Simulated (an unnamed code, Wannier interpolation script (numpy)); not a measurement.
## LaMg: Hall response under strain

How sensitive is the Hall response of LaMg to the lattice?

Method: PBEsol, plane waves, spinors with spin–orbit coupling; Wannier interpolation on the unnamed code's states.

## 1. Starting point

The structure is cubic, space group Pm-3m (No. 221). Conventional cell: a = 3.965 Å, b = 3.965 Å, c = 3.965 Å, α = 90.00°, β = 90.00°, γ = 90.00°. La has 8 Mg at 3.43 Å nearest. Nearest to Mg lie 8 La at 3.43 Å. Farther neighbours are not listed.

The cell is taken from the Crystallography Open Database. 

## 2. Self-consistent run, the unnamed code

A spin Hall current needs spin–orbit coupling here, so the states are spinors from the start. The run fixes the density and the energy scale for the windows of the Wannier step. A path through the zone is solved too, as a test for the model.

The input, input.yaml:

```yaml
crystal:
  lattice:
    - [3.965, 0.0, 0.0]
    - [0.0, 3.965, 0.0]
    - [0.0, 0.0, 3.965]
  atoms:
    - { symbol: La, position: [0.5, 0.5, 0.5] }
    - { symbol: Mg, position: [0.0, 0.0, 0.0] }
kpoints:
  mp_grid: { grid: [5, 5, 5] }
  band_path:
    path:
      - [0.0, 0.0, 0.0]
      - [0.0, 0.5, 0.0]
      - [0.5, 0.5, 0.0]
      - [0.0, 0.0, 0.0]
      - [0.5, 0.5, 0.5]
      - [0.0, 0.5, 0.0]
    npoints: 15
scf:
  occupations: { method: fermi_dirac, width: 0.05 }
  n_extra_bands: 37
  max_iter: 120
hamiltonian:
  xc: pbesol
magnetization:
  noncollinear: true
  spin_orbit: true
output:
  write_bands: true
  eigenvalues: true
checkpoint:
  write: ck
```

Launch:

```console
> dft run input.yaml --threads 4 --pin off --max-ram 9216MiB --backend cpu --events-out ev --progress --plain --runs-dir out
```

Numbers of over 12 decimals in the logs are rounded to 6 here.

Log:

```text
scf.n_extra_bands = 37 over 21 filled bands (N_el = 21.0): the run solves 58 bands
Engine: dft, x86_64-unknown-linux-gnu
Pseudopotentials: kind: paw_fr
Pseudopotential: La, paw_fr, valence charge 11, recommended cutoff 420 eV (normal), La.paw#standard-fr
Pseudopotential: Mg, paw_fr, valence charge 10, recommended cutoff 420 eV (normal), Mg.paw#standard-fr
Functional definition: PBEsol
[...]
k-point 0: bands = [... 17 lower, 3.5717, 7.7786, 7.7786, 7.7786, 7.7786, 9.8398, 9.8398, 9.8398, ... 33 higher]
  k-point 1: bands = [... 17 lower, 4.0963, 7.9353, 7.9353, 7.9865, 7.9865, 9.7273, 9.7273, 9.8174, ... 33 higher]
  k-point 2: bands = [... 17 lower, 5.3880, 7.0248, 7.0248, 8.4346, 8.4346, 9.6599, 9.6599, 9.6827, ... 33 higher]
  k-point 9: bands = [... 17 lower, 6.4387, 7.0904, 7.0904, 7.1126, 7.1126, 9.2710, 9.2710, 9.8946, ... 33 higher]
[key lines of the parts left out:]
SCF converged after 7 iterations
Magnetization: |M| = 0.0000 μB,  M = (+0.0000, +0.0000, +0.0000) μB
Free energy (F): -8078.762267 eV
Fermi energy:    8.271469 eV
```

Wall time 5.2 s (4 threads of Intel Xeon Platinum 8559C (Emerald Rapids), shared host); peak memory 0.7 GiB; 19 s of CPU time.

This step gave:

```
Fermi energy : 8.271 eV
```

The run, held to time reversal, converged; its Fermi energy lies at 8.27 eV on this program's zero.

## 3. Overlaps and projections

The dense sums are done on a tight-binding model made from this coarse mesh. The frozen window covers the Fermi energy, where the model has to be best; the outer window reaches high to give the trial orbitals states to project on.

Trial orbitals: La 6s, La 6p, La 5d, La 4f, Mg 3s and Mg 3p (40 spinor functions). The windows are counted from the Fermi energy of the run before: outer to 25.1 eV above it, frozen to 3.0 eV.

input.yaml, the sections that differ from step 2:

```yaml
kpoints:
  mp_grid: { grid: [5, 5, 5] }
checkpoint:
  read: ck
output:
  wannier:
    kmesh: [4, 4, 4]
    projections:
      - { species: La, l: s, shell: 6 }
      - { species: La, l: p, shell: 6 }
      - { species: La, l: d, shell: 5 }
      - { species: La, l: f, shell: 4 }
      - { species: Mg, l: s, shell: 3 }
      - { species: Mg, l: p, shell: 3 }
    seedname: w
    disentanglement: { window: [3.42, 33.39], frozen_window: [3.42, 11.27] }
# crystal, scf, hamiltonian, magnetization: as in step 2
```

Log:

```text
La: projections on atomic orbitals take those of the free atom [Kr 4d10] 4f0 5s2 5p6 5d1 6s2, of charge +0.00 (hamiltonian.pseudopotentials.projection_atoms); the dataset's partial waves leave at most 8.5e-6 of an orbital's norm unspanned inside its sphere
[...]
k-point 0: bands = [... 17 lower, 3.5717, 7.7785, 7.7785, 7.7785, 7.7785, 9.8397, 9.8397, 9.8397, ... 33 higher]
  k-point 1: bands = [... 17 lower, 4.0963, 7.9353, 7.9353, 7.9865, 7.9865, 9.7273, 9.7273, 9.8173, ... 33 higher]
  k-point 2: bands = [... 17 lower, 5.3880, 7.0248, 7.0248, 8.4346, 8.4346, 9.6599, 9.6599, 9.6826, ... 33 higher]
  k-point 9: bands = [... 17 lower, 6.4387, 7.0904, 7.0904, 7.1126, 7.1126, 9.2710, 9.2710, 9.8945, ... 33 higher]
[key lines of the parts left out:]
SCF converged after 2 iterations
Magnetization: |M| = 0.0000 μB,  M = (+0.0000, +0.0000, +0.0000) μB
Free energy (F): -8078.762267 eV
Fermi energy:    8.271459 eV
```

Wall time 6.8 s (4 threads); peak memory 0.73 GiB.

The run warns that some states missed the solver's threshold; the test on the path below shows whether that reached the model.

The run wrote the overlaps, projections and energies for the next step.

## 4. Berry-phase sums

Now the model is summed over the zone. Several meshes show the convergence; the finer ones use the symmetry of the state to skip equivalent points.

A script picks the subspace from the projections, lowers the spread by a short descent, and takes spin and orbital operators from the orthonormalised projections. Pairs of states closer than 0.02 eV are damped in the spin and orbital sums (the key broadening serves the optics alone). Meshes are rounded to multiples of the Wannier mesh, and the results are averaged over the point group, which imposes its zeros and equalities. The tops of the windows are set anew from the energies on the Wannier mesh. The key l_leaves_out drops the listed p shells from the orbital operator. 

The input, berry.in:

```
seed = w
model = projections
fermi_energy = 8.27147
temperature = 300
threads = 4
electrons = 5
meshes = 24 24 24  52 52 52  80 80 80
reduce_mesh = true
outer_window = 3.42 32.73
frozen_window = 3.42 11.27
subspace_iterations = 15
spread_steps = 150
start = atomic
l_leaves_out = 2 6  # p shells of the metals
broadening = 0.1
bands_file = bands.tsv
path = 0 0 0  0 0.5 0  0.5 0.5 0  0 0 0  0.5 0.5 0.5  0 0.5 0
check_window = 1.5
```

Launch:

```console
> python berry.py berry.in
```

Log:

```text
Wannier interpolation of Berry-phase quantities

 bands 88, functions 40, k-points 64 (4 4 4), neighbours 6
 states in the outer window: 64 to 70; frozen: 20 to 26
 subspace: Omega_I = 47.3186 A^2 after 15 iterations; least singular value of the projections 7.04e-02; spread descent 150 steps; share on the trial orbitals 0.9909
 total spread 61.3993 A^2
   n      centre (A)                     spread (A^2)
   1    2.2621    1.1557    1.9126     1.7933
   2    1.1633    2.2660    2.0613     1.7859
   3    2.3179    1.5995    2.7622     1.8936
   4    1.5718    2.2901    1.2069     1.8895
   5    1.2021    1.4232    1.8100     1.9254
   6    2.7621    2.4807    2.1503     1.8620
[...]
sums are averaged over 96 operations of the point group (48 with time reversal)
 Fermi level of the model for 5 electrons at 300 K: 8.3358 eV (+64 meV from the typed one)

 bands on the path within 1.5 eV of the Fermi level: miss against the run's own, r.m.s. 12.0 meV, largest 49 meV (1125 levels)
 model ready after 17 s

 anomalous Hall conductivity at the Fermi level (S/cm)
   mesh            T = 0: yz          zx          xy    |  T: yz          zx          xy       seconds   points summed
   24   24   24          0.0         0.0         0.0  |         0.0         0.0         0.0      10.9     13824
   52   52   52          0.0         0.0         0.0  |         0.0         0.0         0.0       4.4      5376
   80   80   80          0.0         0.0         0.0  |         0.0         0.0         0.0      14.4     18304
 mesh 24 24 24: spin Hall z:xy x:yz y:zx     167.5     167.5     167.5; orbital    2963.0    2963.0    2963.0; Nernst   0.000   0.000   0.000
 mesh 52 52 52: spin Hall z:xy x:yz y:zx     176.0     176.0     176.0; orbital    2976.1    2976.1    2976.1; Nernst   0.000   0.000   0.000
 mesh 80 80 80: spin Hall z:xy x:yz y:zx     176.7     176.7     176.7; orbital    2974.2    2974.2    2974.2; Nernst   0.000   0.000   0.000
 largest part removed by the averaging on the shifted mesh 24 24 24 (noise of model and mesh): ahc 4, shc 5, ohc 23

 at the Fermi level, T = 300 K: states below 5.000, density of states 2.183 /eV a cell
[...]
plasma energies xx yy zz (eV):    3.573    3.573    3.573
[...]
spin Hall conductivity ((hbar/e) S/cm); rows current, columns field
   x         0.0        0.0        0.0
             0.0        0.0      176.7
             0.0     -176.7        0.0
   y         0.0        0.0     -176.7
             0.0        0.0        0.0
           176.7        0.0        0.0
   z         0.0      176.7        0.0
          -176.7        0.0        0.0
             0.0        0.0        0.0
 orbital (atom-centred) Hall conductivity ((hbar/e) S/cm); rows current, columns field
   x         0.0        0.0        0.0
             0.0        0.0     2974.2
             0.0    -2974.2        0.0
   y         0.0        0.0    -2974.2
             0.0        0.0        0.0
          2974.2        0.0        0.0
   z         0.0     2974.2        0.0
         -2974.2        0.0        0.0
             0.0        0.0        0.0
[...]
done after 46 s
```

Elapsed: 46 s, on 4 threads; peak memory 0.4 GiB; 2.4 min of CPU time.

Counting electrons on the dense mesh moves the Fermi energy by +64 meV from the typed one; the mesh and smearing of the self-consistent run and the miss of the model all enter. All sums of the script use the moved value.

The model follows the run's bands within 1.5 eV of the Fermi energy to 12 meV r.m.s. and 49 meV at worst, inside the 50 and 400 meV that were set as limits.

On the meshes from coarse to fine the spin Hall component z:xy at 300 K reads 168, 176 and 177 (hbar/e) S/cm. The last step changes it by under 1 %, so at the Fermi energy the sum has settled for this model.

T = 300 K, mesh [80, 80, 80]. Table of spin Hall conductivity, z:xy = x:yz = y:zx by shift of the Fermi energy, zero at the neutral filling:

shift of the Fermi energy (eV), spin Hall conductivity, z:xy = x:yz = y:zx ((hbar/e) S/cm) and a bar from the least value:
```
    -1.50        -10 ##########
    -1.40        -16 ##########
    -1.30        -10 ##########
    -1.20        -11 ##########
    -1.10         -6 ###########
    -1.00          6 ###########
    -0.90         23 ############
    -0.80         57 ##############
    -0.65        135 ##################
    -0.55        158 ####################
    -0.45        206 ######################
    -0.35        290 ###########################
    -0.25        338 ##############################
    -0.15        347 ##############################
    -0.05        273 ##########################
     0.00        177 #####################
     0.05        114 #################
     0.15         46 #############
     0.25         31 #############
     0.35         15 ############
     0.45        -73 #######
     0.55       -180 #
     0.65       -120 ####
     0.80        -33 #########
     0.90        -47 ########
     1.00       -141 ###
     1.10       -198 
     1.20       -148 ###
     1.30       -178 #
     1.40        -47 ########
     1.50       -137 ###
```

## 5. SCF on spinors, the unnamed code

The cell is changed (axial strain -0.040, counted from the unstrained cell), and the chain is run anew.

The cell differs from the one that the last finished run ended in (a 3.965 → 4.047 Å, b 3.965 → 4.047 Å, c 3.965 → 3.806 Å).

input.yaml, the sections that differ from step 3:

```yaml
crystal:
  lattice:
    - [4.04676118, 0.0, 0.0]
    - [0.0, 4.04676118, 0.0]
    - [0.0, 0.0, 3.8064]
  atoms:
    - { symbol: La, position: [0.5, 0.5, 0.5] }
    - { symbol: Mg, position: [0.0, 0.0, 0.0] }
kpoints:
  mp_grid: { grid: [5, 5, 6] }
  band_path:
    path:
      - [0.0, 0.0, 0.0]
      - [0.0, 0.5, 0.0]
      - [0.5, 0.5, 0.0]
      - [0.0, 0.0, 0.0]
      - [0.0, 0.0, 0.5]
      - [0.0, 0.5, 0.5]
    npoints: 15
output:
  write_bands: true
  eigenvalues: true
checkpoint:
  write: ck
# scf, hamiltonian, magnetization: as in step 3
```

Launch:

```console
> dft run input.yaml --threads 4 --pin off --max-ram 9216MiB --backend cpu --events-out ev --progress --plain --runs-dir out
```

Log:

```text
[...]
Crystal: 2 atoms, lattice volume = 62.335 Å³
Basis set: ecut = 420 eV, 1245 PW (Γ)
Bands: 58, of which v1, the nominal top of the filled ones, is band 21 counted from 1 (20 counted from 0)
Symmetry: 16 space group operations + 16 with time reversal
[...]
k-points: 24 of 150
Projection manifold: j_resolved (fully-relativistic pseudo-atomic orbitals)
[...]
k-point 0: bands = [... 17 lower, 3.5687, 7.7570, 7.7570, 7.7767, 7.7767, 9.8137, 9.8137, 9.8300, ... 33 higher]
  k-point 1: bands = [... 17 lower, 3.9627, 7.9313, 7.9313, 8.0672, 8.0672, 9.7546, 9.7546, 9.7920, ... 33 higher]
  k-point 2: bands = [... 17 lower, 4.9691, 7.7693, 7.7693, 8.3750, 8.3750, 9.5500, 9.5500, 9.6043, ... 33 higher]
  k-point 23: bands = [... 17 lower, 6.5186, 6.9297, 6.9297, 7.1481, 7.1481, 9.0790, 9.0790, 9.9006, ... 33 higher]
[key lines of the parts left out:]
SCF converged after 7 iterations
Magnetization: |M| = 0.0000 μB,  M = (+0.0000, +0.0000, +0.0000) μB
Free energy (F): -8078.748560 eV
Fermi energy:    8.272577 eV
```

Elapsed: 5.9 s, on 4 threads; peak memory 0.71 GiB; 22 s of CPU time.

Read from the output:

```
Fermi energy : 8.273 eV
```

The run, held to time reversal, converged; its Fermi energy lies at 8.27 eV on this program's zero.

## 6. Overlaps and projections

The Wannier step is made anew for this run.

Trial orbitals: La 6s, La 6p, La 5d, La 4f, Mg 3s and Mg 3p (40 spinor functions). The windows are counted from the Fermi energy of the run before: outer to 25.1 eV above it, frozen to 3.0 eV.

input.yaml, the sections that differ from step 5:

```yaml
kpoints:
  mp_grid: { grid: [5, 5, 6] }
checkpoint:
  read: ck
output:
  wannier:
    kmesh: [4, 4, 4]
    projections:
      - { species: La, l: s, shell: 6 }
      - { species: La, l: p, shell: 6 }
      - { species: La, l: d, shell: 5 }
      - { species: La, l: f, shell: 4 }
      - { species: Mg, l: s, shell: 3 }
      - { species: Mg, l: p, shell: 3 }
    seedname: w
    disentanglement: { window: [3.42, 33.39], frozen_window: [3.42, 11.27] }
# crystal, scf, hamiltonian, magnetization: as in step 5
```

Log:

```text
[...]
Crystal: 2 atoms, lattice volume = 62.335 Å³
Basis set: ecut = 420 eV, 1245 PW (Γ)
Bands: 58, of which v1, the nominal top of the filled ones, is band 21 counted from 1 (20 counted from 0)
Symmetry: 16 space group operations + 16 with time reversal
[...]
k-points: 24 of 150
Projection manifold: j_resolved (fully-relativistic pseudo-atomic orbitals)
[...]
k-point 0: bands = [... 17 lower, 3.5687, 7.7570, 7.7570, 7.7767, 7.7767, 9.8137, 9.8137, 9.8299, ... 33 higher]
  k-point 1: bands = [... 17 lower, 3.9628, 7.9313, 7.9313, 8.0672, 8.0672, 9.7545, 9.7545, 9.7919, ... 33 higher]
  k-point 2: bands = [... 17 lower, 4.9691, 7.7693, 7.7693, 8.3749, 8.3749, 9.5500, 9.5500, 9.6043, ... 33 higher]
  k-point 23: bands = [... 17 lower, 6.5186, 6.9297, 6.9297, 7.1481, 7.1481, 9.0790, 9.0790, 9.9005, ... 33 higher]
[key lines of the parts left out:]
SCF converged after 2 iterations
Magnetization: |M| = 0.0000 μB,  M = (+0.0000, +0.0000, +0.0000) μB
Free energy (F): -8078.748560 eV
Fermi energy:    8.272562 eV
```

It took 9.9 s on 4 threads; peak memory 0.74 GiB.

The run warns that some states missed the solver's threshold; the test on the path below shows whether that reached the model.

The run wrote the overlaps, projections and energies for the next step.

## 7. Interpolation on dense meshes

The script again builds its own model from the overlaps and sums it.

The input, berry.in:

```
seed = w
model = projections
fermi_energy = 8.27258
temperature = 300
threads = 4
electrons = 5
meshes = 16 16 16  36 36 36  52 52 52
reduce_mesh = true
outer_window = 3.42 33.07
frozen_window = 3.42 11.27
subspace_iterations = 15
spread_steps = 150
start = atomic
l_leaves_out = 2 6  # p shells of the metals
broadening = 0.1
bands_file = bands.tsv
path = 0 0 0  0 0.5 0  0.5 0.5 0  0 0 0  0 0 0.5  0 0.5 0.5
check_window = 1.5
```

Launch:

```console
> python berry.py berry.in
```

Log:

```text
Wannier interpolation of Berry-phase quantities

 bands 90, functions 40, k-points 64 (4 4 4), neighbours 6
 states in the outer window: 64 to 72; frozen: 20 to 26
 subspace: Omega_I = 47.3694 A^2 after 15 iterations; least singular value of the projections 6.62e-02; spread descent 150 steps; share on the trial orbitals 0.9906
 total spread 61.3483 A^2
   n      centre (A)                     spread (A^2)
   1    2.9434    1.9069    1.6274     1.8504
   2    1.1028    2.1397    2.1755     1.8498
   3    2.6376    1.8710    2.6106     1.9261
   4    1.4115    2.1763    1.1951     1.9251
   5    1.1587    1.8248    1.4680     1.9114
   6    2.8882    2.2211    2.3411     1.9135
[...]
sums are averaged over 32 operations of the point group (16 with time reversal)
 Fermi level of the model for 5 electrons at 300 K: 8.3380 eV (+65 meV from the typed one)

 bands on the path within 1.5 eV of the Fermi level: miss against the run's own, r.m.s. 7.7 meV, largest 28 meV (1176 levels)
 model ready after 17 s

 anomalous Hall conductivity at the Fermi level (S/cm)
   mesh            T = 0: yz          zx          xy    |  T: yz          zx          xy       seconds   points summed
   16   16   16          0.0         0.0         0.0  |         0.0         0.0         0.0       3.3      4096
   36   36   36          0.0         0.0         0.0  |         0.0         0.0         0.0       3.9      4800
   52   52   52          0.0         0.0         0.0  |         0.0         0.0         0.0       9.8     12544
 mesh 16 16 16: spin Hall z:xy x:yz y:zx     104.6     190.8     188.3; orbital    2851.0    3068.7    2792.7; Nernst   0.000   0.000   0.000
 mesh 36 36 36: spin Hall z:xy x:yz y:zx      87.7     217.8     205.1; orbital    2867.4    3073.7    2806.2; Nernst   0.000   0.000   0.000
 mesh 52 52 52: spin Hall z:xy x:yz y:zx      83.1     197.3     193.2; orbital    2867.8    3072.0    2815.5; Nernst   0.000   0.000   0.000
 largest part removed by the averaging on the shifted mesh 16 16 16 (noise of model and mesh): ahc 5, shc 11, ohc 37

 at the Fermi level, T = 300 K: states below 5.000, density of states 2.203 /eV a cell
[...]
plasma energies xx yy zz (eV):    3.744    3.744    3.559
[...]
spin Hall conductivity ((hbar/e) S/cm); rows current, columns field
   x         0.0        0.0        0.0
             0.0        0.0      197.3
             0.0     -193.2        0.0
   y         0.0        0.0     -197.3
             0.0        0.0        0.0
           193.2        0.0        0.0
   z         0.0       83.1        0.0
           -83.1        0.0        0.0
             0.0        0.0        0.0
 orbital (atom-centred) Hall conductivity ((hbar/e) S/cm); rows current, columns field
   x         0.0        0.0        0.0
             0.0        0.0     3072.0
             0.0    -2815.5        0.0
   y         0.0        0.0    -3072.0
             0.0        0.0        0.0
          2815.5        0.0        0.0
   z         0.0     2867.8        0.0
         -2867.8        0.0        0.0
             0.0        0.0        0.0
[...]
done after 34 s
```

Run time: 34 s. Hardware: 4 threads; peak memory 0.39 GiB; 91 s of CPU time.

Counting electrons on the dense mesh moves the Fermi energy by +65 meV from the typed one; the mesh and smearing of the self-consistent run and the miss of the model all enter. All sums of the script use the moved value.

The model follows the run's bands within 1.5 eV of the Fermi energy to 7.7 meV r.m.s. and 28 meV at worst, inside the 50 and 400 meV that were set as limits.

On the meshes from coarse to fine the spin Hall component z:xy at 300 K reads 105, 88 and 83 (hbar/e) S/cm. The last step changes it by about 6 %.

(Part 1 of 2 ends here.)

[Logs and program files are shortened in this print: banners, set-up blocks, solver, clock and traceback lines can be left out without a mark of their own.]

[Logs are printed without paths, hosts, clocks, repeated set-up lines and the standing remarks that a program may print on its own settings, such as how far it seeks lower states.]

[Hosts, paths, dates, database ids (printed as entryN), source tags and the programs' standing remarks are cut or masked in the printed files.]

[Where a cell is said to come from a database of computed structures, the database is the Materials Project.]

[Lattice constants of own cells that a recipe calls measured were typed without a cited source.]
